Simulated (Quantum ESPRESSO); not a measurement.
# C (Diamond): phonons by level of theory

Wanted: the same phonon run on C (Diamond) at several levels.

Main program and level: Quantum ESPRESSO 7.5; DFT LDA, scalar-relativistic, plane waves, PseudoDojo norm-conserving pseudopotentials.

The experiments to compare with:

“Creating two-dimensional solid helium via diamond lattice confinement” (2022, pmc:9553866) quotes from earlier work for C, diamond cubic (pristine diamond, quoted literature value): lattice constant a (cubic lattice constant a) 3.567 Å [literature experimental value quoted in the paper's theory part for comparison …].

For C, diamond (mosaic (100) single crystal grown by microwave plasma CVD with nitrogen addition, plasma-assisted polished area), “Damage-free highly efficient plasma-assisted polishing of a 20-mm square large mosaic single crystal diamond substrate” (2020, pmc:7655941) gives, by confocal micro-Raman, 532 nm excitation: Raman mode (first-order diamond Raman line (zone-centre optical phonon), average …) 1332.9 cm⁻¹ [average over several points on polished mosaic CVD crystal; slightly shifted and …].

**1. The starting structure**

Symmetry: Fd-3m, No. 227, cubic system. Conventional cell: a = 3.567 Å, b = 3.567 Å, c = 3.567 Å, α = 90.00°, β = 90.00°, γ = 90.00°. C has 4 C at 1.54 Å nearest.

**2. A probe with smearing**

A cheap run with smearing and empty bands tells whether the crystal has a gap, which decides between fixed occupations and smearing later on.

probe.in

```
&control
   calculation = 'scf'
   prefix = 'x'
   outdir = './tmp'
   pseudo_dir = './pseudo'
   tprnfor = .true.
   tstress = .true.
   verbosity = 'high'
/
&system
   ibrav = 0
   nat = 2
   ntyp = 1
   ecutwfc = 82.0
   occupations = 'smearing'
   smearing = 'gaussian'
   degauss = 0.01
/
&electrons
   conv_thr = 1.0d-07
   mixing_beta = 0.7
   electron_maxstep = 100
/
ATOMIC_SPECIES
 C      12.0110  C.upf
CELL_PARAMETERS angstrom
     0.000000000    1.783370000    1.783370000
     1.783370000    0.000000000    1.783370000
     1.783370000    1.783370000    0.000000000
ATOMIC_POSITIONS crystal
 C      0.000000000   0.000000000   0.000000000
 C      0.250000000   0.250000000   0.250000000
K_POINTS automatic
 8 8 8 0 0 0
```

On the command line:

```
$ OMP_NUM_THREADS=1 mpirun -n 4 pw.x -nk 4 -in probe.in > probe.out
```

Log:

```text
[banners, grids, parts of the stress and lines that vanish by symmetry left out]
Program PWSCF v.7.5
     Message from routine setup:
     using ibrav=0 with symmetry is DISCOURAGED, use correct ibrav instead
[...]
kinetic-energy cutoff     =      82.0000  Ry
     charge density cutoff     =     328.0000  Ry
     scf convergence threshold =      1.0E-07
[...]
Exchange-correlation= SLA  PW   NOGX NOGC
                           (   1   4   0   0   0   0   0)
[...]
48 Sym. Ops., with inversion, found (24 have fractional translation)
[...]
(     0          1          0      )
                  (     0          0          1      )
[...]
( -0.0000000  1.0000000  0.0000000 )
                  ( -0.0000000  0.0000000  1.0000000 )
[...]
(     1          0         -1      )
[...]
(    -1          1          0      )       ( -0.2500000 )
                  (     0          1         -1      )       ( -0.2500000 )
[...]
( -1.0000000  0.0000000 -0.0000000 )       ( -0.3535534 )
                  ( -0.0000000  1.0000000 -0.0000000 )       ( -0.3535534 )
[...]
number of k points=    29  Gaussian smearing, width (Ry)=  0.0100
[...]
End of self-consistent calculation
[...]
the Fermi energy is    15.8432 ev
!    total energy              =     -24.12848676 Ry
[...]
convergence has been achieved in   5 iterations
[...]
atom    1 type  1   force =    -0.00000000    0.00000000   -0.00000000
     atom    2 type  1   force =     0.00000000   -0.00000000   -0.00000000
[...]
Total force =     0.000000     Total SCF correction =     0.000000
[...]
total   stress  (Ry/bohr**3)                   (kbar)     P=     -111.84
[...]
XML data file, charge density, pseudopotentials, collected wavefunctions

   JOB DONE.
```

Elapsed: 2 s, on 4 MPI ranks of Intel Xeon at 2.70GHz, shared host; 6.5 s of CPU time.

Numbers from this step:

| Quantity | Value |
| --- | --- |
| volume per atom | 5.672 Å³ |
| pressure | -11.18 GPa |
| gap on the k-mesh | 4.141 eV |

A gap of 4.1 eV opens on this mesh, so the crystal is taken as an insulator; the start stands at -11 GPa.

**3. Relaxing the cell and atoms**

The relaxation runs at a cutoff a fifth above that of the response, since stress converges more slowly with the basis than frequencies do. Forces and stress are brought to rest with tight thresholds.

relax.in

```
&control
   calculation = 'vc-relax'
   prefix = 'x'
   outdir = './tmp'
   pseudo_dir = './pseudo'
   tprnfor = .true.
   tstress = .true.
   forc_conv_thr = 2.0d-05
   etot_conv_thr = 1.0d-07
   nstep = 40
/
&system
   ibrav = 0
   nat = 2
   ntyp = 1
   ecutwfc = 98
   occupations = 'fixed'
   nbnd = 6
/
&electrons
   conv_thr = 1.0d-11
   mixing_beta = 0.7
   electron_maxstep = 100
/
&ions
/
&cell
   press_conv_thr = 0.2
/
ATOMIC_SPECIES
 C      12.0110  C.upf
CELL_PARAMETERS angstrom
     0.000000000    1.783370000    1.783370000
     1.783370000    0.000000000    1.783370000
     1.783370000    1.783370000    0.000000000
ATOMIC_POSITIONS crystal
 C      0.000000000   0.000000000   0.000000000
 C      0.250000000   0.250000000   0.250000000
K_POINTS automatic
 10 10 10 0 0 0
```

On the command line:

```
$ OMP_NUM_THREADS=1 mpirun -n 4 pw.x -nk 4 -in relax.in > relax.out
```

Log:

```text
[banners, grids, parts of the stress and lines that vanish by symmetry left out]
[banner, memory and clock lines left out]
Program PWSCF v.7.5

[...]
kinetic-energy cutoff     =      98.0000  Ry
     charge density cutoff     =     392.0000  Ry
     scf convergence threshold =      1.0E-11
[...]
energy convergence thresh.=      1.0E-07
     force convergence thresh. =      2.0E-05
     press convergence thresh. =      2.0E-01
     Exchange-correlation= SLA  PW   NOGX NOGC
                           (   1   4   0   0   0   0   0)
[...]
48 Sym. Ops., with inversion, found (24 have fractional translation)
[...]
number of k points=    47
[...]
End of self-consistent calculation
[...]
highest occupied, lowest unoccupied level (ev):    13.1281   17.3062
!    total energy              =     -24.12861395 Ry
[...]
convergence has been achieved in   9 iterations
[...]
atom    1 type  1   force =     0.00000000   -0.00000000   -0.00000000
     atom    2 type  1   force =    -0.00000000    0.00000000    0.00000000
     Total force =     0.000000     Total SCF correction =     0.000000
[...]
total   stress  (Ry/bohr**3)                   (kbar)     P=     -109.82
[...]
number of bfgs steps    =   0
[...]
CELL_PARAMETERS (angstrom)
[...]
ATOMIC_POSITIONS (crystal)
C               -0.0000000000        0.0000000000        0.0000000000
C                0.2500000000        0.2500000000        0.2500000000
[...]
New effective cutoffs (rho, wfc):  406.97  101.75
[...]
End of self-consistent calculation
[...]
highest occupied, lowest unoccupied level (ev):    14.1714   18.4894
!    total energy              =     -24.12810902 Ry
[...]
convergence has been achieved in   5 iterations
[...]
atom    1 type  1   force =     0.00000000   -0.00000000   -0.00000000
     atom    2 type  1   force =    -0.00000000    0.00000000    0.00000000
     Total force =     0.000000     Total SCF correction =     0.000000
[...]
total   stress  (Ry/bohr**3)                   (kbar)     P=      156.76
[...]
number of bfgs steps    =   1
[...]
CELL_PARAMETERS (angstrom)
[...]
ATOMIC_POSITIONS (crystal)
C               -0.0000000000        0.0000000000        0.0000000000
C                0.2500000000        0.2500000000        0.2500000000
[...]
New effective cutoffs (rho, wfc):  398.31   99.59
[...]
End of self-consistent calculation
[...]
highest occupied, lowest unoccupied level (ev):    13.5705   17.8082
!    total energy              =     -24.12932457 Ry
[...]
convergence has been achieved in   5 iterations
[...]
atom    1 type  1   force =    -0.00000000   -0.00000000    0.00000000
     atom    2 type  1   force =     0.00000000   -0.00000000   -0.00000000
     Total force =     0.000000     Total SCF correction =     0.000000
[...]
total   stress  (Ry/bohr**3)                   (kbar)     P=       -1.99
[...]
number of bfgs steps    =   1
[...]
CELL_PARAMETERS (angstrom)
[...]
ATOMIC_POSITIONS (crystal)
[...]
New effective cutoffs (rho, wfc):  398.43   99.62
[...]
End of self-consistent calculation
[...]
highest occupied, lowest unoccupied level (ev):    13.5786   17.8175
!    total energy              =     -24.12932478 Ry
[...]
convergence has been achieved in   5 iterations
[...]
atom    1 type  1   force =    -0.00000000   -0.00000000    0.00000000
     atom    2 type  1   force =     0.00000000    0.00000000   -0.00000000
     Total force =     0.000000     Total SCF correction =     0.000000
[...]
total   stress  (Ry/bohr**3)                   (kbar)     P=        0.07
[...]
number of bfgs steps    =   2
[...]
small trust_radius: resetting bfgs history
[...]
CELL_PARAMETERS (angstrom)
[...]
ATOMIC_POSITIONS (crystal)
[...]
New effective cutoffs (rho, wfc):  398.42   99.61
[...]
End of self-consistent calculation
[...]
highest occupied, lowest unoccupied level (ev):    13.5780   17.8167
!    total energy              =     -24.12932478 Ry
[...]
convergence has been achieved in   3 iterations
[...]
atom    1 type  1   force =    -0.00000000    0.00000000    0.00000000
     atom    2 type  1   force =    -0.00000000    0.00000000   -0.00000000
     Total force =     0.000000     Total SCF correction =     0.000000
[...]
total   stress  (Ry/bohr**3)                   (kbar)     P=       -0.10
[...]
bfgs converged in   5 scf cycles and   3 bfgs steps
[...]
End of BFGS Geometry Optimization
     Final enthalpy           =     -24.1293247808 Ry
     File ./tmp/x.bfgs deleted, as requested
[...]
CELL_PARAMETERS (angstrom)
[...]
ATOMIC_POSITIONS (crystal)
C                0.0000000000        0.0000000000       -0.0000000000
C                0.2500000000        0.2500000000        0.2500000000
[...]
Final scf calculation at the relaxed structure.
[...]
kinetic-energy cutoff     =      98.0000  Ry
     charge density cutoff     =     392.0000  Ry
     scf convergence threshold =      1.0E-13
[...]
press convergence thresh. =      2.0E-01
     Exchange-correlation= SLA  PW   NOGX NOGC
                           (   1   4   0   0   0   0   0)
[...]
48 Sym. Ops., with inversion, found (24 have fractional translation)
[...]
number of k points=    47
[...]
c_bands:  1 eigenvalues not converged
     c_bands:  1 eigenvalues not converged
     c_bands:  1 eigenvalues not converged
[...]
End of self-consistent calculation
[...]
highest occupied, lowest unoccupied level (ev):    13.5780   17.8167
!    total energy              =     -24.12932441 Ry
[...]
convergence has been achieved in   9 iterations
[...]
atom    1 type  1   force =    -0.00000000    0.00000000    0.00000000
     atom    2 type  1   force =     0.00000000   -0.00000000   -0.00000000
     Total force =     0.000000     Total SCF correction =     0.000000
[...]
total   stress  (Ry/bohr**3)                   (kbar)     P=       -0.07
[...]
XML data file, charge density, pseudopotentials, collected wavefunctions
```

It took 7.8 s on 4 MPI ranks.

Step by step:

```
step  energy less that of the first step (eV)  largest force (eV/Å)  pressure (GPa)  volume (Å³)
   1                                   0.0000                0.0000          -10.98        11.34
   2                                   0.0069                0.0000           15.68        10.72
   3                                  -0.0097                0.0000           -0.20        11.07
   4                                  -0.0097                0.0000            0.01        11.07
   5                                  -0.0097                0.0000           -0.01        11.07
   6                                  -0.0097                0.0000           -0.01        11.07
```

```
conventional cell, symmetrised  before  after  change
                         a (Å)   3.567  3.538  -0.8 %
                         b (Å)   3.567  3.538  -0.8 %
                         c (Å)   3.567  3.538  -0.8 %
              volume (Å³/atom)    5.67   5.53  -2.4 %
```

Final coordinates:

```
C
1.0
     0.00000    1.76876    1.76876
     1.76876    0.00000    1.76876
     1.76876    1.76876    0.00000
C
2
Cartesian
  0.0000 0.0000 0.0000
  0.8844 0.8844 0.8844
```

The last row of the table of steps is pw.x's closing run on a basis chosen anew for the final cell, so its energy can jump.

Read from the output:

| Property | Result |
| --- | --- |
| volume per atom | 5.534 Å³ |
| pressure | -0.007000 GPa |
| gap on the k-mesh | 4.239 eV |

The volume changes by -2.4 % from the cell with which this run began.

**4. Ground state**

Perturbation theory inherits every error of the wavefunctions, so the threshold is set near the limit of the arithmetic. With a gap, occupations are fixed, which also allows the response to an electric field.

scf.in

```
&control
   calculation = 'scf'
   prefix = 'x'
   outdir = './tmp'
   pseudo_dir = './pseudo'
   tprnfor = .true.
   tstress = .true.
/
&system
   ibrav = 0
   nat = 2
   ntyp = 1
   ecutwfc = 82.0
   occupations = 'fixed'
   nbnd = 6
/
&electrons
   conv_thr = 1.0d-12
   mixing_beta = 0.7
   electron_maxstep = 100
/
ATOMIC_SPECIES
 C      12.0110  C.upf
CELL_PARAMETERS angstrom
     0.000000000    1.768755643    1.768755643
     1.768755643    0.000000000    1.768755643
     1.768755643    1.768755643    0.000000000
ATOMIC_POSITIONS crystal
 C      0.000000000   0.000000000   0.000000000
 C      0.250000000   0.250000000   0.250000000
K_POINTS automatic
 10 10 10 0 0 0
```

On the command line:

```
$ OMP_NUM_THREADS=1 mpirun -n 4 pw.x -nk 4 -in scf.in > scf.out
```

Log:

```text
[banners, grids, parts of the stress and lines that vanish by symmetry left out]
[banner, memory and clock lines left out]
Program PWSCF v.7.5

[...]
kinetic-energy cutoff     =      82.0000  Ry
     charge density cutoff     =     328.0000  Ry
     scf convergence threshold =      1.0E-12
[...]
Exchange-correlation= SLA  PW   NOGX NOGC
                           (   1   4   0   0   0   0   0)
[...]
48 Sym. Ops., with inversion, found (24 have fractional translation)
[...]
number of k points=    47
[...]
End of self-consistent calculation
[...]
highest occupied, lowest unoccupied level (ev):    13.5780   17.8168
!    total energy              =     -24.12925080 Ry
[...]
convergence has been achieved in  11 iterations
[...]
atom    1 type  1   force =    -0.00000000    0.00000000   -0.00000000
     atom    2 type  1   force =     0.00000000    0.00000000   -0.00000000
     Total force =     0.000000     Total SCF correction =     0.000000
[...]
total   stress  (Ry/bohr**3)                   (kbar)     P=       -2.41
[...]
XML data file, charge density, pseudopotentials, collected wavefunctions
```

It took 2.9 s on 4 MPI ranks.

Numbers from this step:

| Item | Value |
| --- | --- |
| pressure | -0.2410 GPa |

The cell stands at -0.24 GPa, close enough for stiff modes, while soft ones can move.

(Part 1 of 4 ends here.)

[Host names and launcher messages were left out of these logs when they were recorded.]

[Logs are printed without paths, hosts, clocks, repeated set-up lines and the standing remarks that a program may print on its own settings, such as how far it seeks lower states.]

[Hosts, paths, dates, database ids (printed as entryN), source tags and the programs' standing remarks are cut or masked in the printed files.]
